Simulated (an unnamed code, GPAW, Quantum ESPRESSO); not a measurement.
# The valence band of GaS as photoemission sees it, part 2 of 9

What would valence photoemission of GaS look like, and what sets its shape?

unnamed code, Quantum ESPRESSO 7.5 and GPAW 26.7.0; DFT, PBEsol, plane-wave PAW, default files, scalar-relativistic (the session's first sound run).

So far: The starting structure; The base run.

### Step 2. The base run (continued)

The intensity has structure finer than the step of the table below, so its rows give means over 1 eV, whole bins alone (the curve runs from -16.6 to 1.39 eV). Peaks (eV: height): Ga K-beta valence -12.7: 46.2, -3.1: 100.0; Ga K-beta valence, E along x -12.6: 54.3, -3.1: 100; Ga K-beta valence, E along y -12.6: 54.3, -3.1: 100; Ga K-beta valence, E along z -13.2: 32.9, -6.5: 77.4, -1.6: 129; Ga L3-N1 -13.3: 23.0, -6.8: 99.9.

Shapes are the site's partial DOS without matrix elements, which overweights lines from ligand s bands. Table of intensity by emission energy less the core level's binding energy, zero at the valence-band maximum; means over each step; 7 of 10 lines; values in % of the unpolarised maximum:

```
emission energy less the core level's binding energy (eV)  Ga K-beta valence  Ga K-beta valence, E along x  Ga K-beta valence, E along y  Ga K-beta valence, E along z  Ga L3-N1  S K-beta  S K-beta, E along x
                                                      -16               9.49                          10.2                          10.2                          8.08      2.23     0.576                0.517
                                                      -15               17.7                          18.9                          18.9                          15.5      7.08      2.18                 2.09
                                                      -14               28.4                          29.7                          29.7                          25.8      16.1      1.46                 1.53
                                                      -13               43.2                          49.0                          49.0                          31.7      21.6      1.58                 1.73
                                                      -12               36.2                          43.6                          43.6                          21.4      10.3      1.11                 1.18
                                                      -11               17.6                          20.2                          20.2                          12.6      3.68     0.863                0.931
                                                      -10               11.5                          11.5                          11.5                          11.6      3.85      1.18                 1.31
                                                       -9               12.2                          10.3                          10.3                          15.8      7.51      2.09                 2.46
                                                       -8               19.6                          14.2                          14.2                          30.3      32.8      7.63                 10.1
                                                       -7               36.1                          22.1                          22.1                          64.2      91.8      24.9                 32.1
                                                       -6               43.5                          30.1                          30.1                          70.4      57.4      22.8                 28.7
                                                       -5               58.0                          52.8                          52.8                          68.4      27.5      27.6                 28.8
                                                       -4               89.1                          87.3                          87.3                          92.7      22.2      60.9                 57.5
                                                       -3               98.9                          98.0                          98.0                           101      15.0      91.0                 84.6
                                                       -2               87.1                          69.9                          69.9                           121      16.2      73.5                 67.4
                                                       -1               58.3                          33.5                          33.5                           108      14.0      33.2                 20.5
                                                        0               28.6                          15.6                          15.6                          54.6      4.81      10.5                 5.02
```

Sums over each group's atoms; left-over states aren't shared out by site. Site centres, by row:

```
group  element  shell  occupied states  centre of occupied part (eV)  centre up to the window's top (eV)
  Ga1       Ga     4s             4.48                         -6.98                              -2.689
  Ga1       Ga     4p            7.055                        -5.604                               1.423
  Ga1       Ga     3d            39.95                        -14.69                              -14.67
   S5        S     3s            6.558                        -11.89                              -9.276
   S5        S     3p            17.68                        -3.558                              -1.728
```

ELF in the ac plane at fractional y = 0.333, with atoms of Ga and S within 0.2 Å of it. It is the smooth field of the valence electrons, not physical close to the nuclei.

Ten even steps from '0' (0.02) to '9' (0.88), each cell a mean:
```
23442100000000
67887531000124
77887642211235
45555321010123
22112222110122
21002456655665
21002344444444
22222221010122
56666431100123
78887642111235
57776420000013
01221000111000
10001358999874
52014799877998
63125898412699
42223578878886
22222223333332
34554210000001
34443210000011
22222345555543
52224688767898
63125898312699
41003699999998
00000135777642
```
Columns run along a (3.6 Å), rows up along c (15.5 Å). Atoms in or near the plane, at fractional coordinates: Ga at (0.67, 0.83), Ga at (0.67, 0.67), S at (0.67, 0.40), S at (0.67, 0.10).

Electrostatic potential energy in the ac plane at fractional y = 0.333, with atoms of Ga and S within 0.2 Å of it. With pseudopotentials it is smooth inside the atoms' cores, unlike the true potential.

Values in eV, 24 rows by 14 columns, each cell a mean:
```
 11  10  10  10  11  11  11  11  11  11  11  11  11  11
  8   7   6   6   8   9   9   9   9   9   9   9   9   9
  6   5   4   4   5   6   4   0  -4  -6  -5  -2   3   5
  5   7   7   7   6   2  -7 -16 -17 -16 -17 -16 -12  -2
  6   8   9   9   7   3  -5 -14 -16 -16 -16 -15 -10   0
  9   9  10  10   9   8   6   2  -1  -3  -2   1   4   7
  8   9   9   9   8   7   4  -3  -7  -9  -8  -4   1   5
  6   8   9   8   7   2  -8 -16 -17 -16 -16 -17 -13  -2
  5   6   6   6   6   3  -4 -13 -16 -16 -16 -14  -8   0
  6   5   4   4   5   6   6   5   2   1   1   4   6   7
  9   8   8   8   9   9  10  10  10  10  10  10  10  10
 11  11  11  11  11  11  11  11  11  11  11  11  11  11
 11  11  11  11  11  10  10   8   6   5   5   7   9  10
  8  10  10  10   9   7   0 -16 -23 -25 -25 -20  -7   4
  6   7   7   7   7   4  -7 -27 -28 -24 -26 -28 -17  -1
  4   3   2   2   4   5   4  -2  -9 -13 -11  -5   2   5
  5   4   3   3   5   7   8   9   9   9   9   9   8   7
  8   8   7   8   8   9   9  10  10  10  10  10  10   9
  8   7   6   7   7   8   9  10  10  10  10  10   9   9
  5   3   1   2   4   6   7   8   7   7   7   7   7   7
  5   4   3   4   5   4   1 -11 -19 -22 -21 -15  -4   3
  7   8   8   8   7   4  -8 -28 -28 -23 -25 -29 -18  -1
  9  10  10  10  10   8   4  -7 -15 -18 -17 -10   0   6
 11  11  11  11  11  11  11  10   9   9   9  10  10  11
```
Columns run along a (3.6 Å; values clipped at the 3rd and 97th percentile), rows up along c (15.5 Å). Atoms in or near the plane, at fractional coordinates: Ga at (0.67, 0.83), Ga at (0.67, 0.67), S at (0.67, 0.40), S at (0.67, 0.10).

Valence density in the ac plane at fractional y = 0.333, with atoms of Ga and S within 0.2 Å of it. It is the smooth field of the valence electrons, not physical close to the nuclei.

Values in e/Å³, 24 rows by 14 columns, each cell a mean:
```
 0  0  0  0  0  0  0  0  0  0  0  0  0  0
 0  0  0  0  0  0  0  0  0  0  0  0  0  0
 0  0  0  0  0  0  0  0  0  1  0  0  0  0
 0  0  0  0  0  0  1  2 10 23 17  4  1  0
 0  0  0  0  0  0  0  2  7 16 12  3  1  0
 0  0  0  0  0  0  0  0  0  1  1  0  0  0
 0  0  0  0  0  0  0  0  1  1  1  1  0  0
 0  0  0  0  0  0  0  3 13 29 21  5  1  0
 0  0  0  0  0  0  0  1  5  9  7  2  1  0
 0  0  0  0  0  0  0  0  0  0  0  0  0  0
 0  0  0  0  0  0  0  0  0  0  0  0  0  0
 0  0  0  0  0  0  0  0  0  0  0  0  0  0
 0  0  0  0  0  0  0  0  0  0  0  0  0  0
 0  0  0  0  0  0  1  1  1  1  1  1  1  0
 0  0  0  0  0  0  1  1  1  0  1  1  1  1
 0  0  0  0  0  0  0  1  1  1  1  1  1  0
 0  0  0  0  0  0  0  0  0  0  0  0  0  0
 0  0  0  0  0  0  0  0  0  0  0  0  0  0
 0  0  0  0  0  0  0  0  0  0  0  0  0  0
 0  0  0  0  0  0  0  0  0  0  0  0  0  0
 0  0  0  0  0  0  1  1  1  1  1  1  1  0
 0  0  0  0  0  0  1  1  1  0  1  1  1  1
 0  0  0  0  0  0  0  1  1  1  1  1  1  0
 0  0  0  0  0  0  0  0  0  0  0  0  0  0
```
Columns run along a (3.6 Å), rows up along c (15.5 Å). Atoms in or near the plane, at fractional coordinates: Ga at (0.67, 0.83), Ga at (0.67, 0.67), S at (0.67, 0.40), S at (0.67, 0.10).

Recipe: projected DOS times atomic cross section and asymmetry factor (unpolarised light, 90° from the beam), occupied states only, Fermi edge at 20 K, a Lorentzian width of 0.1 eV growing by 0 eV per eV of binding energy, and a resolution of 0.35 eV. Curves are cut 10 eV under the photon energy, above any shell that the free atom's threshold puts out of reach, or at the lower edge of the window: 11.2 eV at 21.2 eV, 16.6 eV at 100 eV, 16.6 eV at 250 eV, 16.6 eV at 1486.7 eV and 16.6 eV at 5414.7 eV. Matrix elements of the solid and inelastic losses aren't modelled, nor non-dipole terms, which matter above 3 keV.

How the area divides among the shells (%):

```
shell  21.2 eV  100 eV  250 eV  1486.7 eV  5414.7 eV
Ga 4s      0.2     0.6     0.5        4.1       20.4
Ga 4p      9.3     0.2     0.3        2.2        4.5
Ga 3d      0.0    88.7    92.1       77.6       38.1
 S 3s      0.0     2.8     2.2       10.1       31.7
 S 3p     90.5     7.7     4.9        6.0        5.3
```

Cross sections used, in Mb an electron:

```
shell  21.2 eV  100 eV  250 eV  1486.7 eV  5414.7 eV
Ga 4s   0.0091   0.038   0.011     5.8e-4     4.1e-5
Ga 4p     0.35  0.0097  0.0048     2.1e-4     6.6e-6
Ga 3d        -    0.81    0.25     0.0015     1.1e-5
 S 3s        -    0.12   0.029     9.8e-4     4.3e-5
 S 3p      1.1    0.13   0.026     2.5e-4     3.5e-6
```

At this level the gap is 1.46 eV on the path.

### Step 3. With spin–orbit coupling

This step: DFT, PBEsol, plane-wave PAW, default files, with spin-orbit coupling (unnamed code).

Spin–orbit coupling splits and shifts levels of heavy atoms, so the bands are solved again with spinors.

File input.yaml:

```yaml
crystal:
  lattice:
    - [3.585, 0.0, 0.0]
    - [-1.7925, 3.1047010726, 0.0]
    - [0.0, 0.0, 15.5]
  atoms:
    - { symbol: Ga, position: [0.6666666667, 0.3333333333, 0.83] }
    - { symbol: Ga, position: [0.3333333333, 0.6666666667, 0.33] }
    - { symbol: Ga, position: [0.6666666667, 0.3333333333, 0.67] }
    - { symbol: Ga, position: [0.3333333333, 0.6666666667, 0.17] }
    - { symbol: S, position: [0.6666666667, 0.3333333333, 0.4] }
    - { symbol: S, position: [0.3333333333, 0.6666666667, 0.9] }
    - { symbol: S, position: [0.6666666667, 0.3333333333, 0.1] }
    - { symbol: S, position: [0.3333333333, 0.6666666667, 0.6] }
kpoints:
  mp_grid: { grid: [6, 6, 2] }
  band_path:
    path:
      - [[0.0, 0.0, 0.0], [0.5, 0.0, 0.0], [0.333333, 0.333333, 0.0], [0.0, 0.0, 0.0], [0.0, 0.0, 0.5], [0.5, 0.0, 0.5], [0.333333, 0.333333, 0.5], [0.0, 0.0, 0.5]]
      - [[0.5, 0.0, 0.5], [0.5, 0.0, 0.0]]
      - [[0.333333, 0.333333, 0.5], [0.333333, 0.333333, 0.0]]
    npoints: 10
scf:
  occupations: { method: fermi_dirac, width: 0.02 }
  n_extra_bands: 40
hamiltonian:
  xc: pbesol
  pseudopotentials: { kind: paw_fr }
output:
  forces: true
  stress: true
  dos:
    projected: true
    de: 0.05
    e_range: [-28, 12]
    nscf_kmesh: { grid: [12, 12, 4] }
    method: { smearing: { sigma: 0.08, scheme: gaussian } }
  fatbands: true
magnetization:
  noncollinear: true
  spin_orbit: true
```

Launch:

```bash
$ dft run input.yaml --threads 4 --pin off --max-ram 8192MiB --backend cpu --events-out ev --progress --plain --runs-dir out
```

Numbers of over 12 decimals in the logs are rounded to 6 here.

Output:

```text
[...]
non-collinear run that drives no moment, with spin-orbit: no starting moment large enough to seed its density (crystal.atoms[].spin), no starting occupations that ask for one, no magnetisation constraint and no magnetic field, so the semilocal B_xc is pinned to zero
Crystal: 8 atoms, lattice volume = 172.520 Å³
Basis set: ecut = 420 eV, 3333 PW (Γ), exchange–correlation on 48×48×216 points (8 copies of the dense FFT grid, shifted against one another)
Bands: 116, of which v1, the nominal top of the filled ones, is band 76 counted from 1 (75 counted from 0)
Symmetry: 24 space group operations + 24 with time reversal
[...]
k-points: 14 of 72
Projection manifold: j_resolved (fully-relativistic pseudo-atomic orbitals)
[...]
SCF iter   1: F=—  HF=-18520.178574 eV  |F-HF|=—  |Δ(HF+E_count)|=         —  Δρ=4.49e-2  dr2=1.02e1  dr2_m=0.00e0 (ungated)  ethr=3.10e-3  |M|=0.00e0 ∫|m|=0.00e0 μB  |m|>n=0.0e0 m-floor=0.0e0 τ_xc=0.0e0  β_m=0.30  ⟨swp⟩=5.7  Hψ=3592  notcnv=0  defer=212
[...]
spin=Noncollinear: Resta preconditioning applied to the charge; magnetization (m_x, m_y, m_z) channels mix plain (no charge-response kernel on spin).
SCF iter   2: F=—  HF=-18518.534742 eV  |F-HF|=—  |Δ(HF+E_count)|=    1.64e0  Δρ=2.81e-2  dr2=2.32e0  dr2_m=0.00e0 (ungated)  ethr=3.10e-3  |M|=0.00e0 ∫|m|=0.00e0 μB  |m|>n=0.0e0 m-floor=0.0e0 τ_xc=0.0e0  β_m=0.44  ⟨swp⟩=2.4  Hψ=1011  notcnv=0  defer=456
[...]
SCF iter   9: F=-18517.939981 eV  HF=-18517.939981 eV  |F-HF|=4.26e-8  |Δ(HF+E_count)|=   2.01e-6  Δρ=3.02e-6  dr2=1.86e-8  dr2_m=0.00e0 (ungated)  ethr=1.32e-10  |M|=0.00e0 ∫|m|=0.00e0 μB  |m|>n=0.0e0 m-floor=0.0e0 τ_xc=0.0e0  ⟨swp⟩=12.4  Hψ=4692  notcnv=0
SCF 1 converged in 9 iterations: F = -18517.939981 eV  dr2 = 1.86e-8
[...]
NSCF: frozen V_eff on 93 k-points
[...]
SCF converged after 9 iterations
Magnetization: |M| = 0.0000 μB,  M = (+0.0000, +0.0000, +0.0000) μB
Absolute magnetization: 0.0000 μB (∫|m|)
  site 0: m = (+0.0000, +0.0000, +0.0000) μB, |m| = 0.0000 μB  (R = 0.96 Å)
  site 1: m = (+0.0000, +0.0000, +0.0000) μB, |m| = 0.0000 μB  (R = 0.96 Å)
  site 2: m = (+0.0000, +0.0000, +0.0000) μB, |m| = 0.0000 μB  (R = 0.96 Å)
  site 3: m = (+0.0000, +0.0000, +0.0000) μB, |m| = 0.0000 μB  (R = 0.96 Å)
  site 4: m = (+0.0000, +0.0000, +0.0000) μB, |m| = 0.0000 μB  (R = 0.96 Å)
  site 5: m = (+0.0000, +0.0000, +0.0000) μB, |m| = 0.0000 μB  (R = 0.96 Å)
  site 6: m = (+0.0000, +0.0000, +0.0000) μB, |m| = 0.0000 μB  (R = 0.96 Å)
  site 7: m = (+0.0000, +0.0000, +0.0000) μB, |m| = 0.0000 μB  (R = 0.96 Å)
Free energy (F): -18517.939981 eV
[...]
Internal energy: -18517.939981 eV  (E = F + TS)
E sigma→0 (E₀):  -18517.939981 eV
Fermi energy:    6.983920 eV
[...]
--- Forces (eV/Å), atoms counted from 1 ---
  atom   1  Ga     0.00000000     0.00000000    -0.21005613
  atom   2  Ga     0.00000000    -0.00000000    -0.21005613
  atom   3  Ga     0.00000000     0.00000000     0.21005613
  atom   4  Ga    -0.00000000    -0.00000000     0.21005613
  atom   5  S     -0.00000000     0.00000000    -0.11254546
  atom   6  S     -0.00000000    -0.00000000    -0.11254546
  atom   7  S      0.00000000     0.00000000     0.11254546
  atom   8  S     -0.00000000    -0.00000000     0.11254546
  max |Σ_I F_I| component: 6.48e-17 eV/Å
--- Stress (GPa, compression-positive) ---
       -0.658038       0.000000       0.000000
        0.000000      -0.658038       0.000000
        0.000000       0.000000      -1.168356
  P = ⅓ Tr σ = -0.8281 GPa (-8.281 kbar)
--- Band table (eV; the first three rows and the last of 14) ---
  k-point 0: bands = [... 72 lower, 4.8706, 4.8706, 6.2651, 6.2651, 7.7991, 7.7991, 8.5165, 8.5165, ... 36 higher]
  k-point 1: bands = [... 72 lower, 5.5117, 5.5117, 5.5117, 5.5117, 8.2580, 8.2580, 8.2580, 8.2580, ... 36 higher]
  k-point 2: bands = [... 72 lower, 5.1604, 5.1604, 6.0488, 6.0488, 8.9199, 8.9199, 9.2010, 9.2010, ... 36 higher]
  k-point 13: bands = [... 72 lower, 4.4033, 4.4033, 4.4230, 4.4230, 8.1487, 8.1487, 8.1678, 8.1678, ... 36 higher]
```

Wall time 2.6 min (4 threads of Intel Xeon at 2.60GHz (Ice Lake), shared host); peak memory 2.4 GiB.

This step gave:

```
free energy                  : -18517.9400 eV
Fermi energy                 : 6.984 eV
pressure                     : -0.8281 GPa
gap on the k-mesh            : 1.460 eV
gap on the path              : 1.460 eV
least direct gap on the path : 1.534 eV
```

The electronic bands at the labelled points (eV, zero at the valence-band maximum; v1 is the highest filled band, c1 the lowest empty one):

```
    point     v4     v3     v2     v1    c1    c2    c3    c4
        Γ  -1.40  -1.40   0.00   0.00  1.53  1.53  2.25  2.25
  halfway  -1.02  -1.02  -0.60  -0.60  2.24  2.24  2.68  2.68
        M  -2.23  -2.23  -1.66  -1.66  1.46  1.46  1.58  1.58
  halfway  -2.19  -2.19  -1.66  -1.66  2.16  2.16  2.18  2.18
        K  -1.99  -1.99  -1.97  -1.97  1.66  1.66  2.20  2.20
  halfway  -0.97  -0.97  -0.78  -0.78  2.86  2.86  3.07  3.07
        Γ  -1.40  -1.40   0.00   0.00  1.53  1.53  2.25  2.25
  halfway  -1.25  -1.25  -0.24  -0.24  1.70  1.70  2.19  2.19
        A  -0.75  -0.75  -0.75  -0.75  1.99  1.99  1.99  1.99
  halfway  -0.75  -0.75  -0.75  -0.75  2.40  2.40  2.40  2.40
        L  -1.94  -1.94  -1.94  -1.94  1.67  1.67  1.67  1.67
  halfway  -1.88  -1.88  -1.86  -1.86  2.17  2.17  2.18  2.18
        H  -1.86  -1.86  -1.84  -1.84  1.88  1.88  1.90  1.90
  halfway  -0.84  -0.84  -0.83  -0.83  2.97  2.97  2.98  2.98
        A  -0.75  -0.75  -0.75  -0.75  1.99  1.99  1.99  1.99
jump to L  -1.94  -1.94  -1.94  -1.94  1.67  1.67  1.67  1.67
  halfway  -2.15  -2.15  -1.74  -1.74  1.50  1.50  1.71  1.71
        M  -2.23  -2.23  -1.66  -1.66  1.46  1.46  1.58  1.58
jump to H  -1.86  -1.86  -1.84  -1.84  1.88  1.88  1.90  1.90
  halfway  -1.92  -1.92  -1.90  -1.90  1.72  1.72  2.10  2.10
        K  -1.99  -1.99  -1.97  -1.97  1.66  1.66  2.20  2.20
```

Of the projections kept (Ga s, Ga p, S s, S p, not projected), the largest for each band there; the rest of the weight can lie on other orbitals:

```
point         v4         v3         v2         v1         c1         c2         c3         c4
    Γ   S p 0.91   S p 0.91   S p 0.76   S p 0.76  Ga s 0.40  Ga s 0.40   S p 0.29   S p 0.29
    M   S p 0.45   S p 0.45   S p 0.47   S p 0.47  Ga p 0.51  Ga p 0.51  Ga s 0.49  Ga s 0.49
    K  Ga p 0.54  Ga p 0.54  Ga p 0.54  Ga p 0.54  Ga p 0.50  Ga p 0.50  Ga p 0.55  Ga p 0.55
    Γ   S p 0.91   S p 0.91   S p 0.76   S p 0.76  Ga s 0.40  Ga s 0.40   S p 0.29   S p 0.29
    A   S p 0.69   S p 0.69   S p 0.69   S p 0.69  Ga s 0.33  Ga s 0.33  Ga s 0.33  Ga s 0.33
    L   S p 0.47   S p 0.47   S p 0.47   S p 0.47  Ga p 0.47  Ga p 0.47  Ga p 0.47  Ga p 0.47
```

The DOS has structure finer than the step of the table below, so its rows give means over 1 eV, whole bins alone (the curve runs from -17.0 to 8.84 eV). Peaks (eV: height): total -15.1: 59.0, -14.6: 73.1, -6.6: 9.06, 5.0: 12.1; S 3p -6.6: 3.26, -4.3: 4.27, -3.7: 3.60, -2.4: 6.95; Ga 4p 2.2: 2.70, 5.0: 6.82, 6.6: 2.35, 7.6: 2.67; S 3s -15.2: 2.52, -14.8: 1.27, -12.3: 5.50, -6.6: 0.824; Ga 4s -7.4: 2.62, -6.6: 3.24, -4.6: 0.690, 2.9: 2.55.

DOS against E, zero at the valence-band maximum; means over each step; values in states/eV/cell:

```
E (eV)   total     S 3p   Ga 4p     S 3s    Ga 4s    Ga 3d
   -16  6.2e-4        0  9.4e-6   4.9e-5        0   5.6e-4
   -15    33.2    0.131   0.205    0.831   0.0806     31.9
   -14    8.00   0.0394   0.175    0.608    0.227     6.95
   -13    3.70   0.0683   0.681     2.08    0.344    0.518
   -12    3.14   0.0220   0.532     2.07   0.0915    0.424
   -11       0        0       0        0        0        0
   -10       0        0       0        0        0        0
    -9       0        0       0        0        0        0
    -8   0.268    0.107  0.0156  0.00393    0.138  0.00108
    -7    4.35     1.58   0.537    0.307     1.87   0.0200
    -6    1.90    0.861   0.271    0.150    0.592  0.00995
    -5    1.54    0.878   0.248    0.120    0.271   0.0101
    -4    5.13     3.27    1.35    0.161    0.286   0.0290
    -3    6.68     5.05    1.27    0.120    0.142   0.0449
    -2    5.57     4.04    1.15   0.0820    0.217   0.0364
    -1    2.26     1.42   0.563   0.0247    0.196  0.00957
     0   0.307    0.219  0.0579  0.00321   0.0203  0.00152
     1  0.0440  0.00956  0.0209  0.00566  0.00447   1.9e-4
     2    3.42     1.00    1.30    0.226    0.596   0.0124
     3    4.42     1.36   0.936    0.219     1.58  0.00638
     4    4.07    0.609    2.16    0.242    0.233  0.00590
     5    7.30     1.27    4.05    0.247    0.315  0.00876
     6    2.21    0.260    1.18   0.0673    0.143  0.00145
     7    4.86    0.390    1.81    0.121   0.0759  0.00225
     8    5.21    0.341    1.27   0.0829   0.0788  0.00209
```

Side by side:

```
                         quantity  this run  base run  difference
             gap on the path (eV)    1.4598    1.4613    -0.00150
least direct gap on the path (eV)     1.534    1.5351    -0.00110
           gap on the k-mesh (eV)    1.4598    1.4613    -0.00148
```

(Part 2 of 9 ends here.)

[Logs are printed without paths, hosts, clocks, repeated set-up lines and the standing remarks that a program may print on its own settings, such as how far it seeks lower states.]

[Hosts, paths, dates, database ids (printed as entryN), source tags and the programs' standing remarks are cut or masked in the printed files.]

[Maps of the electrostatic potential energy from the unnamed code leave out the sawtooth potential of an applied field or a dipole correction, so their vacuum need not be flat; work functions include it.]

[Peak lists hold at most the 14 tallest peaks of each spectrum; further lines can be left out.]
